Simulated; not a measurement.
# GaSb (F-43m): G0W0 under other settings

Aim: change settings of a G0W0 run on GaSb (F-43m) and see what moves.

Calculated with an electronic-structure code; G0W0 on r2SCAN, plane waves, PAW; PAW set soft_1.

The database entry behind the starting cell differs from later determinations by our own check (about 0.4 % long), so it need not match the best structure at ambient conditions.

### 1. The structure

The structure is cubic, space group F-43m (No. 216). Conventional cell: a = 6.118 Å, b = 6.118 Å, c = 6.118 Å, α = 90.00°, β = 90.00°, γ = 90.00°. Nearest to Ga lie 4 Sb at 2.65 Å. Sb has 4 Ga at 2.65 Å nearest. Farther neighbours are not listed.

The cell and positions come from the Crystallography Open Database and are kept as given unless a step says otherwise. Spin-orbit coupling is left out unless a step names it.

### 2. The base run: 4×4×4 mesh, 129 empty bands, screening to 100 eV, PAW set soft_1 files

Now the one-shot GW correction: screening in the RPA, then the self-energy of the levels asked for. This step takes PAW set soft_1 files.

input.yaml

```yaml
crystal:
  lattice:
    - [0.0, 3.059, 3.059]
    - [3.059, 0.0, 3.059]
    - [3.059, 3.059, 0.0]
  atoms:
    - { symbol: Ga, position: [0.0, 0.0, 0.0] }
    - { symbol: Sb, position: [0.25, 0.25, 0.25] }
kpoints:
  mp_grid: { grid: [4, 4, 4] }
hamiltonian:
  xc: r2scan
  pseudopotentials: { kind: paw, paw: { folder: soft_1 } }
scf:
  occupations: { method: fixed }
gw:
  n_empty_bands: 129
  ecut_chi: 100
  qp_bands: [v2, c2]
  qp_kpoints: band_edges
  screening: { model: contour_deformation }
```

On the command line:

```bash
$ dft run input.yaml --threads 3 --pin off --max-ram 92160MiB --backend cuda --events-out ev --progress --plain --runs-dir out --devices 1 --max-vram 13GiB
```

Numbers of over 12 decimals in the logs are rounded to 6 here.

Output:

```text
GPUs: using 1 of 1 available (devices: 1).
Engine: dft, x86_64-unknown-linux-gnu
Pseudopotentials: kind: paw
Pseudopotential: Ga, paw, valence charge 13, recommended cutoff 500 eV (meta_gga), soft_1/Ga.paw
Pseudopotential: Sb, paw, valence charge 15, recommended cutoff 500 eV (meta_gga), soft_1/Sb.paw
Functional definition: r2SCAN
  parameter k0 = 0.174
  parameter k1 = 0.065
  parameter a1 = 4.9479
  exchange = r2scan_x(k0 = k0, k1 = k1, a1 = a1)
  correlation = r2scan_c
device memory: the entry about to start is reckoned to put 1.4 GiB on a device that reports 71.7 GiB free (of which the cap on the GPU budget leaves the run 13.0 GiB)
GPU FFT provider: cuFFT
GPU libraries: cuBLAS 13.8.2, cuFFT 12.4.0, cuSOLVER 12.3.4
Crystal: 2 atoms, lattice volume = 57.249 Å³
Basis set: ecut = 500 eV, 1459 PW (Γ), exchange–correlation on 128×128×128 points (64 copies of the dense FFT grid, shifted against one another)
Bands: 18, of which v1, the nominal top of the filled ones, is band 14 counted from 1 (13 counted from 0)
Symmetry: 24 space group operations
Space group: F-43m (ITA 216), of the structure as read, at distance tolerance 3.9e-5 Å
k-points: 8 of 64 (time reversal used)
Non-local potential: Ga, projectors of the file, l = 0: 2, l = 1: 2, l = 2: 3, l = 3: 1
Non-local potential: Sb, projectors of the file, l = 0: 2, l = 1: 2, l = 2: 2, l = 3: 1
PAW form: soft (Blöchl's): semilocal exchange-correlation on the pseudo side does not see the compensation charge
PAW frozen core: Ga, regenerated for the run's functional (the file was generated under x = pbe(κ = 0.804, μ = 0.219515), c = pbe(β = 0.066725))
PAW frozen core: Sb, regenerated for the run's functional (the file was generated under x = pbe(κ = 0.804, μ = 0.219515), c = pbe(β = 0.066725))
PAW one-centre angular grid: Ga, 590 points (default); XC on 160 Gauss nodes
PAW one-centre angular grid: Sb, 590 points (default); XC on 160 Gauss nodes
Initial density: superposition of atomic densities (chi_scale 0.1, normalization cell, long waves kept (reshape's long-wave potential 0.00 eV rms))
Initial wavefunctions: pseudopotential atomic-orbital guess
GPU buffer pool allocated for 32768 grid points (all kernels)
GPU transforms: local potential and band sums: pruned to the plane-wave sphere, on 32×32×32
Functional: x = r2scan, c = r2scan; τ floored in thin density (d = 2e-4 eV/Å³)
iter 1 solved again at ethr=1.86e-3 eV; its pass at ethr=3.10e-3 eV (dr2=5.21e-1 eV) is discarded
SCF iter   1: F=—  HF=-10289.702810 eV  |F-HF|=—  |Δ(HF+E_count)|=         —  Δρ=3.85e-2  dr2=5.19e-1  dr2_τ=5.50e-3  ethr=1.86e-3  ⟨swp⟩=1.0  Hψ=846  notcnv=0  defer=8
preconditioner: auto → none  [insulator: Δε(μ)=0.161 eV  Ē_g=15.509 eV  n_scr=14 (ndim 8)  ℏωp=20.8 eV  f_vac=0.007  ε∞_Penn≈2.8]
[...]
E_paw        = -6575.810460  (= ΣΔE_a)
  E_vpaw       = -795.781692  (= ΣTr[D̂ρ^β])
  E_aug_tail   = 0.000080  (compensation charges beyond the density's cutoff)
  E_vtau       = 8.574566  (kinetic-family band-sum trace: ∫τ·v_τ [+ j·A + Jᵃ·Aᵃ] dr)
  E_ewald      = -2493.919138
  E_core_change = -0.147008  (= ΣΔE_core)
  E_smearing   = -0.000000  (= −TS)
  E_closure    = 0.000000  (closes the sum)
  Σ components = -10289.758762   (vs F -10289.758762, Δ=0.00e0)
--- Band table (eV; the first three rows and the last of 8) ---
  k-point 0: bands = [... 10 lower, -4.2581, 7.6639, 7.6639, 7.6639, 8.1342, 10.6448, 10.6448, 10.6448]
  k-point 1: bands = [... 10 lower, -3.6066, 3.5688, 6.9278, 6.9278, 8.7654, 11.5589, 11.5589, 13.3164]
  k-point 2: bands = [... 10 lower, -2.5328, 1.0898, 6.4499, 6.4499, 8.3563, 11.6825, 11.6825, 14.5714]
  k-point 7: bands = [... 10 lower, -1.5989, 0.7695, 4.1843, 4.4117, 11.6862, 12.2816, 12.4793, 12.7647]
--- G₀W₀: contour deformation, 8 samples at zero and on the imaginary axis and 2 off it, 64 q-points, 129 empty bands' worth ---
  eigenvalues of the whole cell's RPA ε∞ on this k-mesh (on a slab, of 1 + 4πα/V) = 154.4435, 154.4435, 154.4435; static W/v taken at q = 0 is 0.006475
  bands read: the sum over 143 bands ends inside a degenerate multiplet in 2 slots, whose members it reads at an even weight; the widest, k=0: bands 142 to 144 (counted from 1) at 2/3 each
  gw.qp_kpoints: band_edges: 5 of 8 stored k-points solved, in 1 pass; an edge of the gap read off the rows below is read off those points alone
    valence top: of the k-points left out ik 5 came nearest to being solved in a further pass, in band 14 (counted from 1, as in the quasiparticle table): it holds the edge there only if its correction is more favourable than any solved in that band by at least 1.287 eV; those differ by 0.016 eV
    conduction bottom: of the k-points left out ik 4 came nearest to being solved in a further pass, in band 15 (counted from 1, as in the quasiparticle table): it holds the edge there only if its correction is more favourable than any solved in that band by at least 1.090 eV; those differ by 0.281 eV
    ik  band        ε_KS         Σx   Σc(E_QP)       V_xc       Z   E_QP_lin       E_QP  E_QP is
     0    13      7.6639   -15.6564     1.0160   -14.4051  0.7676     7.4268     7.4286  root
     0    14      7.6639   -15.6564     1.0160   -14.4051  0.7676     7.4268     7.4286  root
     0    15      8.1342   -11.6536    -3.9834   -15.8703  0.7707     8.3693     8.3675  root
     0    16     10.6448    -7.5756    -4.0433   -11.6823  0.7578    10.7083    10.7082  root
     1    13      6.9278   -15.1599     1.1695   -13.7553  0.7619     6.6907     6.6926  root
     1    14      6.9278   -15.1599     1.1695   -13.7553  0.7619     6.6907     6.6926  root
     1    15      8.7654    -9.2885    -3.8274   -13.2181  0.7700     8.8679     8.8675  root
     1    16     11.5589    -7.6051    -4.2702   -11.9069  0.7563    11.5905    11.5905  root
[...]
6    13      4.9676   -14.5840     1.8693   -12.4640  0.7328     4.7141     4.7169  root
     6    14      4.9676   -14.5840     1.8693   -12.4640  0.7328     4.7141     4.7169  root
     6    15      8.7857    -7.5301    -3.6257   -11.1084  0.7748     8.7384     8.7383  root
     6    16      9.1383    -6.3467    -3.7416    -9.9287  0.7792     8.9795     8.9787  root
[key lines of the parts left out:]
SCF converged after 7 iterations
Free energy (F): -10289.758762 eV
Fermi energy:    7.663936 eV
```

Elapsed: 15 s, on 1 × NVIDIA H100 80GB HBM3 (shared by 6 runs) with 3 threads of AMD EPYC 7R13 (Zen 3), shared host; peak memory 1.2 GiB; 6.6 s of CPU time.

In the SCF lines HF is the Harris–Foulkes energy and dr2 the Hartree energy of the density residual, in eV; the loop may stop once dr2 is under the threshold and the program's other checks hold. Hψ counts applications of the Hamiltonian.

This step gave:

* bands summed: 143
* RPA ε∞ on this mesh (eigenvalues): 154.4, 154.4, 154.4
* plane waves in the screening matrix: 137
* q-points in the mesh: 64
* G0W0 gap on the mesh: 0.9389 eV
* k of the valence top: 0, 0, 0
* k of the conduction bottom: 0, 0, 0
* starting gap on the mesh: 0.4703 eV
* Z at the valence top: 0.7676
* Z at the conduction bottom: 0.7707
* least direct G0W0 gap on the computed points: 0.9389 eV

The gap on the mesh goes from 0.47 eV to 0.94 eV, a correction of +0.47 eV. Between the two edge states, bare exchange in place of the xc potential would open the gap by 5.47 eV, and correlation takes back 5.00 eV.

### 3. Variant: potentials

Other atomic data (hard PAW) test the pseudisation: the cutoff goes from 500 to 1300 eV and the valence electrons from 28 to 42, which opens shells that were frozen.

This step: G0W0 on r2SCAN, plane waves, PAW.

Edit input.yaml of step 2 so:

```diff
@@ -12,3 +12,3 @@
   xc: r2scan
-  pseudopotentials: { kind: paw, paw: { folder: soft_1 } }
+  pseudopotentials: { kind: paw, source: dft }
 scf:
```

Output:

```text
GPUs: using 1 of 1 available (devices: 1).
[...]
GPU FFT provider: cuFFT
GPU libraries: cuBLAS 13.8.2, cuFFT 12.4.0, cuSOLVER 12.3.4
Crystal: 2 atoms, lattice volume = 57.249 Å³
Basis set: ecut = 1300 eV, 6081 PW (Γ), exchange–correlation on 288×288×288 points (64 copies of the dense FFT grid, shifted against one another)
Bands: 26, of which v1, the nominal top of the filled ones, is band 21 counted from 1 (20 counted from 0)
[... 1 set-up line as in the run before ...]
[...]
k-points: 8 of 64 (time reversal used)
[...]
GPU buffer pool allocated for 373248 grid points (all kernels)
[...]
SCF iter   7: F=-17694.366303 eV  HF=-17694.366303 eV  |F-HF|=3.98e-8  |Δ(HF+E_count)|=   1.13e-6  Δρ=1.10e-5  dr2=2.19e-8  dr2_τ=6.57e-9  ethr=2.38e-10  ⟨swp⟩=11.6  Hψ=1152  notcnv=0
SCF 1 converged in 7 iterations: F = -17694.366303 eV  dr2 = 2.19e-8
[...]
NSCF: frozen V_eff on 8 k-points
[...]
G₀W₀ screening: q 1/8
[... further progress lines ...]
[...]
SCF converged after 7 iterations
Free energy (F): -17694.366303 eV
[...]
Internal energy: -17694.366303 eV  (E = F + TS)
E sigma→0 (E₀):  -17694.366303 eV
Fermi energy:    9.028849 eV
[...]
--- Band table (eV; the first three rows and the last of 8) ---
  k-point 0: bands = [... 17 lower, -2.8963, 9.0288, 9.0288, 9.0288, 9.4985, 12.0109, 12.0109, 12.0109, ... 1 higher]
  k-point 1: bands = [... 17 lower, -2.2449, 4.9333, 8.2930, 8.2930, 10.1308, 12.9248, 12.9248, 14.6830, ... 1 higher]
  k-point 2: bands = [... 17 lower, -1.1716, 2.4548, 7.8153, 7.8153, 9.7215, 13.0476, 13.0476, 15.9423, ... 1 higher]
  k-point 7: bands = [... 17 lower, -0.2386, 2.1352, 5.5499, 5.7769, 13.0525, 13.6457, 13.8455, 14.1321, ... 1 higher]
[...]
0    20      9.0288   -15.6707     1.0193   -14.4226  0.7677     8.7983     8.8001  root
     0    21      9.0288   -15.6707     1.0193   -14.4226  0.7677     8.7983     8.8001  root
     0    22      9.4985   -11.6283    -3.9859   -15.8680  0.7707     9.7545     9.7523  root
     0    23     12.0109    -7.5544    -4.0365   -11.6607  0.7571    12.0809    12.0807  root
     1    20      8.2930   -15.1724     1.1717   -13.7712  0.7619     8.0617     8.0635  root
     1    21      8.2930   -15.1724     1.1717   -13.7712  0.7619     8.0617     8.0635  root
     1    22     10.1308    -9.2717    -3.8253   -13.2120  0.7699    10.2463    10.2459  root
     1    23     12.9248    -7.5872    -4.2629   -11.8881  0.7562    12.9629    12.9628  root
[...]
6    20      6.3330   -14.5985     1.8685   -12.4826  0.7325     6.0828     6.0856  root
     6    21      6.3330   -14.5985     1.8685   -12.4826  0.7325     6.0828     6.0856  root
     6    22     10.1518    -7.5179    -3.6187   -11.0984  0.7747    10.1136    10.1135  root
     6    23     10.5022    -6.3344    -3.7358    -9.9191  0.7790    10.3519    10.3512  root
```

It took 24 s on 1 × NVIDIA H100 80GB HBM3 (shared by 6 runs) with 3 threads; peak memory 2.3 GiB.

The G0W0 gap on the mesh is 0.952 eV.

Against the base:

```tsv
setting	base	variant
files	PAW set soft_1	hard PAW
```

```tsv
quantity	variant	base
starting gap on the mesh	0.470	0.470
G0W0 gap on the mesh	0.952	0.939
least direct G0W0 gap on the computed points	0.952	0.939
Z at the valence top	0.768	0.768
Z at the conduction bottom	0.771	0.771
```

### 4. Variant: frequency model

A plasmon pole stands in for the full frequency dependence of the screening; this run shows what that costs in accuracy.

This step: G0W0 on r2SCAN, plane waves, PAW; PAW set soft_1.

input.yaml, the sections that differ from step 3:

```yaml
hamiltonian:
  xc: r2scan
  pseudopotentials: { kind: paw, paw: { folder: soft_1 } }
gw:
  n_empty_bands: 129
  ecut_chi: 100
  qp_bands: [v2, c2]
  qp_kpoints: band_edges
  screening: { model: godby_needs }
# crystal, kpoints, scf: as in step 3
```

Output:

```text
GPUs: using 1 of 1 available (devices: 1).
[...]
GPU FFT provider: cuFFT
GPU libraries: cuBLAS 13.8.2, cuFFT 12.4.0, cuSOLVER 12.3.4
Crystal: 2 atoms, lattice volume = 57.249 Å³
Basis set: ecut = 500 eV, 1459 PW (Γ), exchange–correlation on 128×128×128 points (64 copies of the dense FFT grid, shifted against one another)
Bands: 18, of which v1, the nominal top of the filled ones, is band 14 counted from 1 (13 counted from 0)
[... 1 set-up line as in the run before ...]
[...]
k-points: 8 of 64 (time reversal used)
[...]
GPU buffer pool allocated for 32768 grid points (all kernels)
[...]
SCF iter   7: F=-10289.758762 eV  HF=-10289.758762 eV  |F-HF|=2.49e-8  |Δ(HF+E_count)|=   1.80e-7  Δρ=1.10e-5  dr2=3.85e-8  dr2_τ=7.07e-10  ethr=3.57e-10  ⟨swp⟩=6.2  Hψ=679  notcnv=0
SCF 1 converged in 7 iterations: F = -10289.758762 eV  dr2 = 3.85e-8
[...]
G₀W₀ screening: q 1/8
[... further progress lines ...]
[...]
SCF converged after 7 iterations
Free energy (F): -10289.758762 eV
[...]
Internal energy: -10289.758762 eV  (E = F + TS)
E sigma→0 (E₀):  -10289.758762 eV
Fermi energy:    7.663936 eV
[...]
--- Band table (eV; the first three rows and the last of 8) ---
  k-point 0: bands = [... 10 lower, -4.2581, 7.6639, 7.6639, 7.6639, 8.1342, 10.6448, 10.6448, 10.6448]
  k-point 1: bands = [... 10 lower, -3.6066, 3.5688, 6.9278, 6.9278, 8.7654, 11.5589, 11.5589, 13.3164]
  k-point 2: bands = [... 10 lower, -2.5328, 1.0898, 6.4499, 6.4499, 8.3563, 11.6825, 11.6825, 14.5714]
  k-point 7: bands = [... 10 lower, -1.5989, 0.7695, 4.1843, 4.4117, 11.6862, 12.2816, 12.4793, 12.7647]
--- G₀W₀: ω_p = 25.9688 eV, 64 q-points, 129 empty bands' worth ---
[...]
GN-PPA: 375604/1095607 pairs with Re ω̃² < 0 across q-mesh
[...]
0    13      7.6639   -15.6564     0.9919   -14.4051  0.7989     7.4042     7.4045  root
     0    14      7.6639   -15.6564     0.9919   -14.4051  0.7989     7.4042     7.4045  root
     0    15      8.1342   -11.6536    -3.8978   -15.8703  0.7973     8.4537     8.4532  root
     0    16     10.6448    -7.5756    -4.0545   -11.6823  0.7973    10.6970    10.6970  root
     1    13      6.9278   -15.1599     1.1366   -13.7553  0.7961     6.6593     6.6596  root
     1    14      6.9278   -15.1599     1.1366   -13.7553  0.7961     6.6593     6.6596  root
     1    15      8.7654    -9.2885    -3.8013   -13.2181  0.8003     8.8938     8.8936  root
     1    16     11.5589    -7.6051    -4.2688   -11.9069  0.7947    11.5918    11.5918  root
[...]
6    13      4.9676   -14.5840     1.7928   -12.4640  0.7859     4.6397     4.6404  root
     6    14      4.9676   -14.5840     1.7928   -12.4640  0.7859     4.6397     4.6404  root
     6    15      8.7857    -7.5301    -3.6524   -11.1084  0.8054     8.7116     8.7116  root
     6    16      9.1383    -6.3467    -3.7694    -9.9287  0.8088     8.9512     8.9509  root
```

Run time: 8.4 s. Hardware: 1 × NVIDIA H100 80GB HBM3 (shared by 6 runs) with 3 threads; peak memory 1.2 GiB; 14 s of CPU time.

The G0W0 gap on the mesh is 1.049 eV.

Against the base:

```tsv
setting	base	variant
frequency model	contour deformation	plasmon pole
```

```tsv
quantity	variant	base
starting gap on the mesh	0.470	0.470
G0W0 gap on the mesh	1.049	0.939
least direct G0W0 gap on the computed points	1.049	0.939
Z at the valence top	0.799	0.768
Z at the conduction bottom	0.797	0.771
```

### 5. What came out

| Item | Value |
| --- | --- |
| base | 0.94 eV, 15 s |
| potentials | 0.95 eV, 24 s |
| frequency model | 1.05 eV, 8.4 s |

**Reading.** Potentials: the gap moves by +0.01 eV (the plane-wave cutoff goes from 500 to 1300 eV). Frequency model: the gap moves by +0.11 eV. All runs here use a coarse mesh and modest cutoffs; they test settings and are not final values. The 4×4×4 mesh is coarse for this cell (its supercell is 17 Å along the shortest edge). The RPA ε∞ on it, from the r2SCAN start, is 154.44; such meshes misread the long-range screening, most where the gap is narrow. On this mesh the RPA ε∞ passes 90, more than nearly any semiconductor shows; a coarse mesh does this where one point with a narrow direct gap carries much weight. The screening is then too strong, and the G0W0 gap should not be taken as the material's. The many-body steps are scalar-relativistic: spin-orbit coupling is not in them.

[Paths, hosts, dates, memory and timing lines, banners, echoed tables and standing remarks are left out of the program output.]

[Logs are printed without paths, hosts, clocks, repeated set-up lines and the standing remarks that a program may print on its own settings, such as how far it seeks lower states.]

[Runs of the session that timed out or met a known fault of the program may be left out.]

[Cells called generated may have been cut or substituted from an entry of the Crystallography Open Database or the Materials Project.]

[Hosts, paths, dates, database ids (printed as entryN), source tags and the programs' standing remarks are cut or masked in the printed files.]
